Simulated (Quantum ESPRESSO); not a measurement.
# Simulated XPS, UPS and emission spectra of BaTe, part 2 of 9

What would valence photoemission of BaTe look like, and what sets its shape? Spin–orbit coupling is left out of the bands throughout.

Quantum ESPRESSO 7.5; DFT, PBEsol, plane waves, ultrasoft GBRV pseudopotentials, scalar-relativistic.

So far. Step 2 (The base run: self-consistent run): At this level the gap is 1.28 eV on the k-mesh of the self-consistent run, which can miss the band edges.

The database entry behind the starting cell differs from later determinations by our own check (about 2.5 % short), so it need not match the best structure at ambient conditions.

## Step 3: The base run: levels for the DOS

The levels for the density of states are solved on the fixed potential, without another SCF cycle.

Input file nscf.in:

```
&control
  calculation = 'nscf'
  prefix = 'pes'
  outdir = './tmp'
  pseudo_dir = './pp'
  verbosity = 'high'
/
&system
  ibrav = 0
  nat = 2
  ntyp = 2
  ecutwfc = 40.0
  ecutrho = 200.0
  occupations = 'smearing'
  nbnd = 16
  smearing = 'fd'
  degauss = 0.00147
/
&electrons
  conv_thr = 1.2e-08
  mixing_beta = 0.5
  electron_maxstep = 120
  diago_full_acc = .true.
/
ATOMIC_SPECIES
Ba 137.3270 ba_pbesol_v1.uspp.F.UPF
Te 127.6000 te_pbesol_v1.uspp.F.UPF
CELL_PARAMETERS angstrom
 0.000000000 3.410000000 3.410000000
 3.410000000 0.000000000 3.410000000
 3.410000000 3.410000000 0.000000000
ATOMIC_POSITIONS crystal
Ba 0.000000000 0.000000000 0.000000000
Te 0.500000000 0.500000000 0.500000000
K_POINTS automatic
12 12 12 0 0 0
```

Started as:

```bash
OMP_NUM_THREADS=1 mpirun -n 4 pw.x -nk 4 -in nscf.in > nscf.out
```

The program printed:

```text
[banner, memory and clock lines left out]
Program PWSCF v.7.5 starts

          URL

     Atomic positions and unit cell read from directory:
     ./tmp/pes.save/

     Message from routine setup:
     using ibrav=0 with symmetry is DISCOURAGED, use correct ibrav instead

     G-vector sticks info

     bravais-lattice index     =            0
     lattice parameter (alat)  =       9.1131  a.u.
     unit-cell volume          =     535.1675 (a.u.)^3
     number of atoms/cell      =            2
     number of atomic types    =            2
     number of electrons       =        16.00
     number of Kohn-Sham states=           16
     kinetic-energy cutoff     =      40.0000  Ry
     charge density cutoff     =     200.0000  Ry
     Exchange-correlation= SLA  PW   PSX  PSC
                           (   1   4  10   8   0   0   0)

     celldm(1)=   9.113144  celldm(2)=   0.000000  celldm(3)=   0.000000
     celldm(4)=   0.000000  celldm(5)=   0.000000  celldm(6)=   0.000000

     crystal axes: (cart. coord. in units of alat)
               a(1) = (   0.000000   0.707107   0.707107 )
               a(2) = (   0.707107   0.000000   0.707107 )
               a(3) = (   0.707107   0.707107   0.000000 )

     reciprocal axes: (cart. coord. in units 2 pi/alat)
               b(1) = ( -0.707107  0.707107  0.707107 )
               b(2) = (  0.707107 -0.707107  0.707107 )
               b(3) = (  0.707107  0.707107 -0.707107 )

     PseudoPot. # 1 for Ba read from file:
     ./pp/ba_pbesol_v1.uspp.F.UPF
     Pseudo is Ultrasoft + core correction, Zval = 10.0
     Generated by new atomic code, or converted to UPF format
     Using radial grid of  907 points,  7 beta functions with:
                l(1) =   0
                l(2) =   0
                l(3) =   1
                l(4) =   1
                l(5) =   2
                l(6) =   2
                l(7) =   3
     Q(r) pseudized with  6 coefficients,  rinner =    1.700   1.700   1.700
                                                       1.700   1.700   1.700
                                                       1.700

     PseudoPot. # 2 for Te read from file:
     ./pp/te_pbesol_v1.uspp.F.UPF
     Pseudo is Ultrasoft + core correction, Zval =  6.0
     Generated by new atomic code, or converted to UPF format
     Using radial grid of  891 points,  5 beta functions with:
                l(1) =   0
                l(2) =   0
                l(3) =   1
                l(4) =   1
                l(5) =   2
     Q(r) pseudized with  6 coefficients,  rinner =    1.800   1.800   1.800
                                                       1.800   1.800

     atomic species   valence    mass     pseudopotential
     Ba               10.00   137.32700     Ba( 1.00)
     Te                6.00   127.60000     Te( 1.00)

     48 Sym. Ops., with inversion, found

                                    s                        frac. trans.

      isym =  1     identity

 cryst.   s( 1) = (     1          0          0      )
                  (     0          1          0      )
                  (     0          0          1      )

 cart.    s( 1) = (  1.0000000 -0.0000000  0.0000000 )
                  ( -0.0000000  1.0000000  0.0000000 )
                  ( -0.0000000  0.0000000  1.0000000 )

      isym =  2     180 deg rotation - cart. axis [0,0,1]

 cryst.   s( 2) = (     0          1         -1      )
                  (     1          0         -1      )
                  (     0          0         -1      )

 cart.    s( 2) = ( -1.0000000  0.0000000  0.0000000 )
                  (  0.0000000 -1.0000000  0.0000000 )
                  (  0.0000000 -0.0000000  1.0000000 )

      isym =  3     180 deg rotation - cart. axis [0,1,0]

 cryst.   s( 3) = (     0         -1          1      )
                  (     0         -1          0      )
                  (     1         -1          0      )

 cart.    s( 3) = ( -1.0000000 -0.0000000 -0.0000000 )
                  (  0.0000000  1.0000000 -0.0000000 )
                  (  0.0000000  0.0000000 -1.0000000 )

      isym =  4     180 deg rotation - cart. axis [1,0,0]

 cryst.   s( 4) = (    -1          0          0      )
                  (    -1          0          1      )
                  (    -1          1          0      )

 cart.    s( 4) = (  1.0000000  0.0000000 -0.0000000 )
                  ( -0.0000000 -1.0000000 -0.0000000 )
                  ( -0.0000000 -0.0000000 -1.0000000 )

      isym =  5     180 deg rotation - cart. axis [1,1,0]

 cryst.   s( 5) = (    -1          0          1      )
[...]
cart.    s( 5) = ( -0.0000000  1.0000000 -0.0000000 )
[...]
isym =  6     180 deg rotation - cart. axis [1,-1,0]

 cryst.   s( 6) = (     0         -1          0      )
[...]
cart.    s( 6) = (  0.0000000 -1.0000000 -0.0000000 )
[...]
isym =  7      90 deg rotation - cart. axis [0,0,-1]

 cryst.   s( 7) = (     0          1          0      )
[...]
cart.    s( 7) = (  0.0000000  1.0000000  0.0000000 )
[...]
isym =  8      90 deg rotation - cart. axis [0,0,1]

 cryst.   s( 8) = (     1          0         -1      )
[...]
cart.    s( 8) = ( -0.0000000 -1.0000000  0.0000000 )
[...]
isym =  9     180 deg rotation - cart. axis [1,0,1]

 cryst.   s( 9) = (    -1          1          0      )
[...]
cart.    s( 9) = (  0.0000000  0.0000000  1.0000000 )
[...]
isym = 10     180 deg rotation - cart. axis [-1,0,1]

 cryst.   s(10) = (     0          0         -1      )
[...]
cart.    s(10) = ( -0.0000000  0.0000000 -1.0000000 )
[...]
isym = 11      90 deg rotation - cart. axis [0,1,0]

 cryst.   s(11) = (     0          0          1      )
[...]
cart.    s(11) = ( -0.0000000 -0.0000000  1.0000000 )
[...]
isym = 12      90 deg rotation - cart. axis [0,-1,0]

 cryst.   s(12) = (     1         -1          0      )
[...]
cart.    s(12) = (  0.0000000 -0.0000000 -1.0000000 )
[...]
isym = 13     180 deg rotation - cart. axis [0,1,1]

 cryst.   s(13) = (     1          0          0      )
[...]
cart.    s(13) = ( -1.0000000  0.0000000 -0.0000000 )
[...]
isym = 14     180 deg rotation - cart. axis [0,1,-1]

 cryst.   s(14) = (    -1          0          0      )
[...]
cart.    s(14) = ( -1.0000000 -0.0000000  0.0000000 )
[...]
1.0000   1.0000   1.0000   1.0000   1.0000   1.0000   1.0000   1.0000
     0.0000   0.0000   0.0000   0.0000   0.0000   0.0000   0.0000   0.0000

          k = 0.0589 0.0589-0.0589 (  2277 PWs)   bands (ev):

   -20.6871  -5.9017  -5.8458  -5.8458  -3.6274   5.7298   5.8815   5.8815
     8.8772   8.9584   8.9584   9.4691   9.8031   9.8031  12.4591  15.1629

     occupation numbers
     1.0000   1.0000   1.0000   1.0000   1.0000   1.0000   1.0000   1.0000
     0.0000   0.0000   0.0000   0.0000   0.0000   0.0000   0.0000   0.0000

          k = 0.1179 0.1179-0.1179 (  2274 PWs)   bands (ev):

   -20.6833  -6.0418  -5.8492  -5.8492  -3.4254   5.1380   5.5845   5.5845
     8.9127   9.2271   9.2271  10.2660  10.4049  10.4049  13.0046  14.9544

     occupation numbers
     1.0000   1.0000   1.0000   1.0000   1.0000   1.0000   1.0000   1.0000
     0.0000   0.0000   0.0000   0.0000   0.0000   0.0000   0.0000   0.0000

          k = 0.1768 0.1768-0.1768 (  2277 PWs)   bands (ev):

   -20.6780  -6.2062  -5.8538  -5.8538  -3.1713   4.5228   5.2601   5.2601
     9.0508   9.6429   9.6429  11.1671  11.2390  11.2390  13.6205  14.5092

     occupation numbers
     1.0000   1.0000   1.0000   1.0000   1.0000   1.0000   1.0000   1.0000
     0.0000   0.0000   0.0000   0.0000   0.0000   0.0000   0.0000   0.0000

          k = 0.2357 0.2357-0.2357 (  2265 PWs)   bands (ev):

[...]
occupation numbers
[...]
k = 0.2946 0.2946-0.2946 (  2283 PWs)   bands (ev):

[...]
occupation numbers
[...]
k =-0.3536-0.3536 0.3536 (  2276 PWs)   bands (ev):

[...]
occupation numbers
[...]
k = 0.1179-0.0000 0.0000 (  2277 PWs)   bands (ev):

[...]
occupation numbers
[...]
k = 0.1768 0.0589-0.0589 (  2270 PWs)   bands (ev):

[...]
occupation numbers
[...]
k = 0.2357 0.1179-0.1179 (  2274 PWs)   bands (ev):

[...]
occupation numbers
[...]
k = 0.2946 0.1768-0.1768 (  2281 PWs)   bands (ev):

[...]
occupation numbers
[...]
k = 0.3536 0.2357-0.2357 (  2286 PWs)   bands (ev):

[...]
occupation numbers
[...]
k =-0.2946-0.4125 0.4125 (  2303 PWs)   bands (ev):

[...]
occupation numbers
[...]
k =-0.2357-0.3536 0.3536 (  2295 PWs)   bands (ev):

[...]
occupation numbers
[...]
k =-0.1768-0.2946 0.2946 (  2284 PWs)   bands (ev):

[...]
occupation numbers
[...]
k =-0.1179-0.2357 0.2357 (  2289 PWs)   bands (ev):

[...]
occupation numbers
[...]
k =-0.0589-0.1768 0.1768 (  2268 PWs)   bands (ev):

[...]
k =-0.0000-0.1179 0.1179 (  2273 PWs)   bands (ev):

[...]
k = 0.2357-0.0000 0.0000 (  2277 PWs)   bands (ev):

[...]
k = 0.2946 0.0589-0.0589 (  2269 PWs)   bands (ev):

[...]
k = 0.3536 0.1179-0.1179 (  2282 PWs)   bands (ev):

[...]
k = 0.4125 0.1768-0.1768 (  2286 PWs)   bands (ev):

[...]
k =-0.2357-0.4714 0.4714 (  2293 PWs)   bands (ev):

[...]
k =-0.1768-0.4125 0.4125 (  2291 PWs)   bands (ev):

[...]
k =-0.1179-0.3536 0.3536 (  2287 PWs)   bands (ev):

[...]
k =-0.0589-0.2946 0.2946 (  2292 PWs)   bands (ev):

[...]
k = 0.0000-0.2357 0.2357 (  2277 PWs)   bands (ev):

[...]
k = 0.3536 0.0000 0.0000 (  2293 PWs)   bands (ev):

[...]
k = 0.4125 0.0589-0.0589 (  2293 PWs)   bands (ev):

[...]
k = 0.4714 0.1179-0.1179 (  2295 PWs)   bands (ev):

[...]
k =-0.1768-0.5303 0.5303 (  2302 PWs)   bands (ev):

[...]
k =-0.1179-0.4714 0.4714 (  2294 PWs)   bands (ev):

[...]
k =-0.0589-0.4125 0.4125 (  2293 PWs)   bands (ev):

[...]
k = 0.0000-0.3536 0.3536 (  2281 PWs)   bands (ev):

[...]
k = 0.4714-0.0000 0.0000 (  2285 PWs)   bands (ev):

[...]
k = 0.5303 0.0589-0.0589 (  2296 PWs)   bands (ev):

[...]
k =-0.1179-0.5893 0.5893 (  2296 PWs)   bands (ev):

[...]
k =-0.0589-0.5303 0.5303 (  2288 PWs)   bands (ev):

[...]
k = 0.5893 0.0000-0.0000 (  2301 PWs)   bands (ev):

[...]
k = 0.0000-0.5893 0.5893 (  2284 PWs)   bands (ev):

[...]
k =-0.7071 0.0000 0.0000 (  2272 PWs)   bands (ev):

[...]
k = 0.2357 0.1179 0.0000 (  2278 PWs)   bands (ev):

[...]
k = 0.2946 0.1768-0.0589 (  2282 PWs)   bands (ev):

[...]
k = 0.3536 0.2357-0.1179 (  2289 PWs)   bands (ev):

[...]
k = 0.3536 0.1179 0.0000 (  2292 PWs)   bands (ev):

[...]
k = 0.4125 0.1768-0.0589 (  2291 PWs)   bands (ev):

[...]
k = 0.0000-0.2357 0.3536 (  2277 PWs)   bands (ev):

[...]
k = 0.4714 0.1179-0.0000 (  2288 PWs)   bands (ev):

[...]
k = 0.0000-0.3536 0.4714 (  2293 PWs)   bands (ev):

[...]
k =-0.1179-0.5893 0.7071 (  2290 PWs)   bands (ev):

[...]
k =-0.0589-0.5303 0.6482 (  2289 PWs)   bands (ev):

[...]
k =-0.0000-0.4714 0.5893 (  2284 PWs)   bands (ev):

[...]
k =-0.7071 0.1179-0.0000 (  2268 PWs)   bands (ev):

[...]
k =-0.2357-0.4714 0.7071 (  2286 PWs)   bands (ev):

[...]
occupation numbers
[...]
k =-0.1768-0.4125 0.6482 (  2280 PWs)   bands (ev):

[...]
occupation numbers
[...]
k =-0.1179-0.3536 0.5893 (  2272 PWs)   bands (ev):

[...]
occupation numbers
[...]
k =-0.1179-0.4714 0.7071 (  2284 PWs)   bands (ev):

[...]
occupation numbers
[...]
k =-0.0589-0.4125 0.6482 (  2284 PWs)   bands (ev):

[...]
occupation numbers
[...]
k = 0.0000-0.3536 0.5893 (  2281 PWs)   bands (ev):

[...]
occupation numbers
[...]
k =-0.7071 0.2357 0.0000 (  2284 PWs)   bands (ev):

   -20.6609  -6.1004  -6.0577  -6.0100  -3.2483   4.8364   4.9535   5.2445
     8.4390  10.6055  10.9134  11.6229  12.1042  12.9302  13.6990  14.1765

     occupation numbers
     1.0000   1.0000   1.0000   1.0000   1.0000   1.0000   1.0000   1.0000
     0.0000   0.0000   0.0000   0.0000   0.0000   0.0000   0.0000   0.0000

          k =-0.7071 0.3536 0.0000 (  2268 PWs)   bands (ev):

   -20.6609  -6.0863  -6.0554  -6.0554  -3.1713   4.6099   5.0558   5.0558
     9.4737   9.4737  11.0299  11.4659  12.1089  13.9632  13.9632  14.6619

     occupation numbers
     1.0000   1.0000   1.0000   1.0000   1.0000   1.0000   1.0000   1.0000
     0.0000   0.0000   0.0000   0.0000   0.0000   0.0000   0.0000   0.0000

     the Fermi energy is     6.9067 ev
     (compare with:     6.6002 eV, computed in scf)

     XML data file, pseudopotentials, collected wavefunctions

                                        0.00s GPU  (    1330 calls)
```

Wall time 15 s (4 MPI ranks of Arm Neoverse V1, shared host); 60 s of CPU time.

This step gave:

```
Fermi energy : 6.907 eV
```

(Part 2 of 9 ends here.)

[Logs are printed without paths, hosts, clocks, repeated set-up lines and the standing remarks that a program may print on its own settings, such as how far it seeks lower states.]

[Hosts, paths, dates, database ids (printed as entryN), source tags and the programs' standing remarks are cut or masked in the printed files.]

[Maps of the electrostatic potential energy from the unnamed code leave out the sawtooth potential of an applied field or a dipole correction, so their vacuum need not be flat; work functions include it.]

[Peak lists hold at most the 14 tallest peaks of each spectrum; further lines can be left out.]
